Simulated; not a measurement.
# Functionals, potentials and the resistivity of Gd (P6_3/mmc), part 3 of 4

Each step names its level of theory.

So far, coupling constant λ: step 4 (resistivity: PBEsol at its own relaxed cell) 1.11. Also resistivity at 300 K (μΩ cm): step 4 60.6.

**5. Electron–phonon run: the database cell, unrelaxed**

The base functional is run at the starting cell, unrelaxed, so that the lattice constant is the database's and not the functional's.

This step: DFT PBE, scalar-relativistic, plane waves, norm-conserving pseudopotentials, 4f of the trivalent lanthanide in the core.

Contents of input.yaml:

```yaml
crystal:
  lattice:
    - [3.636, 0.0, 0.0]
    - [-1.818, 3.1488683682, 0.0]
    - [0.0, 0.0, 5.7826]
  atoms:
    - { symbol: Gd, position: [0.3333333333, 0.6666666667, 0.25] }
    - { symbol: Gd, position: [0.6666666667, 0.3333333333, 0.75] }
kpoints:
  mp_grid: { grid: [9, 9, 4] }
hamiltonian:
  xc: pbe
  pseudopotentials:
    kind: nc
    paw: { Gd: "pseudopotentials/pbe/nc/lanthanide_3plus/Gd.nc.paw" }
scf:
  occupations: { method: methfessel_paxton, width: 0.2 }
output:
  eigenvalues: true
phonons:
  method: dfpt
  qmesh: [3, 3, 1]
  temperatures: { t_max: 1000, t_step: 50 }
  qpath:
    path:
      - [[0.0, 0.0, 0.0], [0.5, 0.0, 0.0], [0.33333333, 0.33333333, 0.0], [0.0, 0.0, 0.0], [0.0, 0.0, 0.5], [0.5, 0.0, 0.5], [0.33333333, 0.33333333, 0.5], [0.0, 0.0, 0.5]]
      - [[0.5, 0.0, 0.5], [0.5, 0.0, 0.0]]
      - [[0.33333333, 0.33333333, 0.5], [0.33333333, 0.33333333, 0.0]]
    npoints: 10
  electrical_resistivity:
    mesh: [12, 12, 8]
    temperatures: [20.0, 50.0, 80.0, 100.0, 150.0, 200.0, 273.0, 300.0, 400.0, 500.0, 600.0, 800.0]
  superconductivity: { mesh: [12, 12, 8], eliashberg_equations: false }
```

On the command line:

```console
dft run input.yaml --threads 4 --pin off --max-ram 10240MiB --backend cpu --events-out ev --progress --plain --runs-dir out
```

Numbers of over 12 decimals in the logs are rounded to 6 here.

The log of the run:

```text
[...]
Crystal: 2 atoms, lattice volume = 66.207 Å³
Basis set: ecut = 707.496042 eV, 2815 PW (Γ), exchange–correlation on 64×64×108 points (8 copies of the dense FFT grid, shifted against one another)
Bands: 15, of which v1, the nominal top of the filled ones, is band 11 counted from 1 (10 counted from 0)
Symmetry: 24 space group operations
k-points: 36 of 324
[...]
SCF iter   1: F=—  HF=-2264.194131 eV  |F-HF|=—  |Δ(HF+E_count)|=         —  Δρ=1.04e-2  dr2=1.06e-1  ethr=3.10e-3  ⟨swp⟩=6.0  Hψ=3274  notcnv=0
[...]
SCF iter   8: F=-2264.169121 eV  HF=-2264.169121 eV  |F-HF|=9.09e-13  |Δ(HF+E_count)|=  8.78e-11  S|Δr|=    0.00e0  Δρ=1.10e-7  dr2=7.62e-12  ethr=1.00e-12  ⟨swp⟩=7.8  Hψ=4102  notcnv=0
SCF 1 converged in 8 iterations: F = -2264.169121 eV  dr2 = 7.62e-12
[...]
SCF iter   1: F=—  HF=-2264.194131 eV  |F-HF|=—  |Δ(HF+E_count)|=         —  Δρ=1.04e-2  dr2=1.06e-1  ethr=3.10e-3  ⟨swp⟩=6.0  Hψ=3274  notcnv=0
[...]
SCF iter   8: F=-2264.169121 eV  HF=-2264.169121 eV  |F-HF|=0.00e0  |Δ(HF+E_count)|=  8.78e-11  S|Δr|=    0.00e0  Δρ=1.09e-7  dr2=7.58e-12  ethr=1.00e-12  ⟨swp⟩=2.2  Hψ=2002  notcnv=0
SCF 2 converged in 8 iterations: F = -2264.169121 eV  dr2 = 7.58e-12
[...]
SCF converged after 8 iterations
[...]
Free energy (F): -2264.169121 eV
[...]
Internal energy: -2264.159489 eV  (E = F + TS)
E sigma→0 (E₀):  -2264.166713 eV
Entropy (-TS):   -0.009632 eV (-4.816 meV/atom)
Fermi energy:    10.250094 eV
[...]
--- Band table (eV; the first three rows and the last of 36) ---
  k-point 0: bands = [... 7 lower, -11.3191, 5.5055, 8.1304, 11.6195, 11.9052, 11.9052, 12.1183, 12.5605]
  k-point 1: bands = [... 7 lower, -11.3735, 5.9406, 7.9260, 11.1373, 11.7434, 11.7601, 11.7601, 12.2499]
  k-point 2: bands = [... 7 lower, -11.4129, 7.0118, 7.0118, 11.0966, 11.0966, 11.8334, 11.8334, 11.8334]
  k-point 35: bands = [... 7 lower, -11.4570, 9.6633, 9.6633, 9.8744, 9.8744, 10.8535, 10.8535, 12.9875]
[...]
ASR residual: 1.050e-4 → 0.000e0 eV/Å²; symmetrization residual: 1.803e-14 eV/Å²
  ASR residual per site (eV/Å²): 1.05e-4 1.05e-4
  Γ frequencies (cm⁻¹): 0.00 0.00 0.00 56.77 56.77 86.93
--- Phonons (arbitrary-q DFPT): 3 irreducible q on the 3×3×1 mesh ---
[...]
interpolated dispersion: 93 rows × 6 modes
[...]
--- Electrical resistivity: potentials and phonons of a 3×3×1 supercell ---
[...]
at the Fermi level of each mesh (of a tensor a third of its trace):
[...]
12×12×8                     1.9190              4.3865    0.9080    0.9504           8.019
          6×6×4                     1.9410              4.3044    0.9422    1.0311           8.132
  resistivity on the deck's mesh, µΩ·cm:
[...]
20.00     5.9711e-1              no     6.8050e-1     6.8050e-1     4.3032e-1       9.0017e-1         6.1036e-1
     50.00      7.1931e0              no      8.2691e0      8.2691e0      5.0409e0        7.7309e0          7.1454e0
     80.00      1.4381e1              no      1.6546e1      1.6546e1      1.0050e1        1.4911e1          1.4252e1
    100.00      1.8904e1              no      2.1751e1      2.1751e1      1.3209e1        1.9514e1          1.8728e1
    150.00      2.9789e1              no      3.4263e1      3.4263e1      2.0842e1        3.0714e1          2.9505e1
    200.00      4.0430e1              no      4.6477e1      4.6477e1      2.8336e1        4.1749e1          4.0039e1
    273.00      5.5845e1              no      6.4160e1      6.4160e1      3.9215e1        5.7853e1          5.5297e1
    300.00      6.1546e1              no      7.0702e1      7.0702e1      4.3236e1        6.3843e1          6.0939e1
    400.00      8.2780e1              no      9.5080e1      9.5080e1      5.8179e1        8.6317e1          8.1946e1
    500.00      1.0429e2              no      1.1979e2      1.1979e2      7.3281e1        1.0933e2          1.0321e2
    600.00      1.2610e2              no      1.4484e2      1.4484e2      8.8638e1        1.3293e2          1.2475e2
    800.00      1.7039e2              no      1.9543e2      1.9543e2      1.2031e2        1.8169e2          1.6839e2
[...]
not converged in the mesh (λ; λ_tr; the resistivity at 20 K by 25.19 %; the resistivity at 50 K by 32.19 %; the resistivity at 80 K by 32.75 %; the resistivity at 100 K by 32.79 %; the resistivity at 150 K by 32.91 %; the resistivity at 200 K by 33.18 %; the resistivity at 273 K by 33.60 %; the resistivity at 300 K by 33.69 %; the resistivity at 400 K by 33.64 %; the resistivity at 500 K by 33.02 %; the resistivity [...]
  vibrations of 9 cells: unjudged by the run; compare a larger repeat
[...]
between the force constants' wavevectors the phonons are obtained by Fourier interpolation alone: along a vector of fewer than three repeats the shortest translation of the supercell is 5.783 Å, and under 8.933 Å the phonon self-energy is left out by default: enlarge phonons.supercell (under dfpt, phonons.qmesh)
--- Superconductivity: potentials and phonons of a 3×3×1 supercell ---
[...]
mesh         λ    ħω_log (meV)  μ* declared at (meV)
        12×12×8    0.9080           8.019                8.478
          6×6×4    0.9422           8.132                8.547
  λ by the species' shares of the modes' patterns: Gd 0.9080
[...]
0.08      6.151         6.478             -             -             -             -              -
      0.10      5.535         5.805             -             -             -             -              -
      0.12      4.936         5.158             -             -             -             -              -
      0.13      4.644         4.844             -             -             -             -              -
      0.14      4.357         4.537             -             -             -             -              -
      0.16      3.800         3.946             -             -             -             -              -
      0.20      2.768         2.861             -             -             -             -              -
[...]
vibrations of 9 cells: unjudged by the run; compare a larger repeat
[...]
```

Elapsed: 2.1 min, on 4 threads of Intel Xeon Platinum 8259CL at 2.50GHz (Skylake/Cascade Lake), shared host; peak memory 1.3 GiB.

Numbers from this step:

```
volume per atom                                   : 33.10 Å³
zero point energy                                 : 0.02567 eV/cell
highest frequency, solved or plainly interpolated : 96.6 cm⁻¹
Debye temperature (second moment)                 : 132 K
resistivity at 300 K                              : 61.55 μΩ cm, mean of the axes
coupling constant λ                               : 0.908
density of states at the Fermi level              : 1.919 states/eV a spin and cell
log mean phonon energy ħω_log                     : 8.019 meV
transport coupling constant λ_tr                  : 0.9333, 0.9333, 0.9847 (xx, yy, zz)
Drude plasma energy                               : 3.945, 3.945, 5.157 eV (xx, yy, zz)
resistivity times mean free path                  : 12.36, 12.36, 6.493 × 10⁻¹⁶ Ω m² (xx, yy, zz)
second-moment phonon energy ħω₂                   : 8.478 meV
coupling λ by branch                              : 0.184, 0.171, 0.158, 0.169, 0.12, 0.106 (branches by rank of frequency)
```

The Eliashberg function α²F by phonon energy; read off at these points:

```csv
phonon energy (meV),α²F,α²F tr
0.05,0,0
0.33,0,0
0.70,0,0
0.98,1.0e-4,0
1.36,4.0e-4,1.0e-4
1.64,8.0e-4,3.0e-4
2.01,0.0022,9.0e-4
2.29,0.0037,0.0017
2.57,0.0058,0.0029
2.95,0.0096,0.0054
3.23,0.0134,0.008
3.60,0.019,0.0125
3.88,0.0252,0.0175
4.26,0.0347,0.0256
4.54,0.0435,0.0332
4.82,0.0558,0.0441
5.19,0.0868,0.0722
5.47,0.120,0.105
5.85,0.256,0.252
6.13,0.443,0.473
6.50,0.437,0.478
6.78,0.505,0.557
7.16,0.605,0.626
7.44,0.644,0.676
7.72,0.814,0.886
7.81,0.820,0.892
8.09,0.560,0.575
8.28,0.756,0.748
8.38,0.722,0.717
8.75,0.698,0.713
8.84,0.769,0.796
9.03,0.681,0.700
9.40,0.606,0.625
9.69,0.611,0.639
9.96,0.671,0.721
10.34,0.565,0.602
10.62,0.886,0.994
10.71,0.983,1.08
10.99,0.600,0.705
11.18,0.818,0.993
11.28,0.555,0.684
11.65,0.198,0.256
11.93,0.0833,0.078
```

Resistivity, by row:

```csv
T (K),ρ_xx (μΩ cm),ρ_yy,ρ_zz,"ρ by Ziman's lowest order, mean","ρ by relaxation times, mean",within 2 % of the coarser mesh
20,0.6805,0.6805,0.4303,0.9002,0.6104,no
50,8.269,8.269,5.041,7.731,7.145,no
80,16.55,16.55,10.05,14.91,14.25,no
100,21.75,21.75,13.21,19.51,18.73,no
150,34.26,34.26,20.84,30.71,29.51,no
200,46.48,46.48,28.34,41.75,40.04,no
273,64.16,64.16,39.21,57.85,55.3,no
300,70.7,70.7,43.24,63.84,60.94,no
400,95.08,95.08,58.18,86.32,81.95,no
500,119.8,119.8,73.28,109.3,103.2,no
600,144.8,144.8,88.64,132.9,124.7,no
800,195.4,195.4,120.3,181.7,168.4,no
```

Some states were left unconverged by the eigensolver. By its own test the run is not converged in the mesh. λ = 0.908 and 61.5 μΩ cm at 300 K. This session holds no earlier run at the same level of theory and cell to set it against. The run's own test puts 34 % between its two finest meshes on the component of the resistivity at 300 K that moves most, so it is not converged.

**6. Relaxing tightly for phonons (PBE, norm-conserving pseudopotentials)**

The cell is relaxed at this level, with tight thresholds.

input.yaml, the sections that differ from step 5:

```yaml
crystal:
  lattice:
    - [3.6356546072, 0.0, 0.0]
    - [-1.8178273036, 3.1485692492, 0.0]
    - [0.0, 0.0, 5.7213892119]
  atoms:
    - { symbol: Gd, position: [0.3333333333, 0.6666666667, 0.25] }
    - { symbol: Gd, position: [0.6666666667, 0.3333333333, 0.75] }
kpoints:
  mp_grid: { grid: [9, 9, 6] }
output:
  forces: true
  stress: true
  eigenvalues: true
relax:
  adjacent_minimum: "off"
  f_tol: 0.001
  max_steps: 60
  cell: { stress_tol: 0.01 }
# hamiltonian, scf: as in step 5
# phonons: removed
```

The log of the run:

```text
[the first part of the log is left out]
  E_kinetic    = 546.156030
  E_local      = -1053.627581  (includes V_loc(G=0)·N_el)
  E_nonlocal   = 79.021719
  E_hartree    = 297.666507
  E_xc         = -560.865499
  E_vxc        = -386.023046  (∫ρ·V_xc dr)
  E_ewald      = -1572.519587
  E_smearing   = -0.007619  (= −TS)
  E_closure    = 0.000000  (closes the sum)
  Σ components = -2264.176029   (vs F -2264.176029, Δ=0.00e0)
[...]
--- Stress (GPa, compression-positive) ---
        0.000099       0.000000       0.000000
       -0.000000       0.000099       0.000000
        0.000000       0.000000       0.000572
  P = ⅓ Tr σ = 0.0003 GPa (0.003 kbar)
--- Band table (eV; the first three rows and the last of 48) ---
[...]
--- Relaxed structure (5 steps of the walk, 5 accepted, 1 SCFs on fresh bases) ---
[...]
cell:  # Å, volume = 65.4971 Å³
    - [3.639051, 0, 0.0]
    - [-1.819525, 3.151511, 0.0]
    - [0.0, 0.0, 5.711037]
  atoms:
    - { symbol: Gd, position: [0.333333, 0.666667, 0.25] }
    - { symbol: Gd, position: [0.666667, 0.333333, 0.750000] }
```

Run time: 7.9 s. Hardware: 4 threads; peak memory 0.48 GiB.

Relaxation path:

```csv
step,energy less that of the first step (eV),largest force component (eV/Å),pressure (GPa),volume (Å³)
1,0.0000,0.0000,-0.01,65.49
2,0.0000,0.0000,0.00,65.48
3,0.0000,0.0000,-0.02,65.53
4,0.0000,0.0000,0.01,65.48
5,0.0000,0.0000,0.00,65.50
6,0.0000,0.0000,0.00,65.50
```

The log counts 1 steps on a newly chosen plane-wave basis, not all of them marked here; energy and pressure can jump at such steps.

```csv
"conventional cell, symmetrised",before,after,change
a (Å),3.636,3.639,+0.1 %
b (Å),3.636,3.639,+0.1 %
c (Å),5.721,5.711,-0.2 %
volume (Å³/atom),32.75,32.75,+0.0 %
```

The relaxed structure:

```xyz
2
Lattice="3.6391 0.0000 0.0000 -1.8195 3.1515 0.0000 0.0000 0.0000 5.7110" Properties=species:S:1:pos:R:3 pbc="T T T"
Gd    0.0000    2.1010    1.4278
Gd    1.8195    1.0505    4.2833
```

Numbers from this step:

```yaml
pressure: 2.57e-4 GPa
volume_per_atom: 32.75 Å³
```

The largest force is now zero by symmetry and the largest stress component 5.7e-4 GPa, small enough for phonons.

(Part 3 of 4 ends here.)

[Logs are printed without paths, hosts, clocks, repeated set-up lines and the standing remarks that a program may print on its own settings, such as how far it seeks lower states.]

[Hosts, paths, dates, database ids (printed as entryN), source tags and the programs' standing remarks are cut or masked in the printed files.]
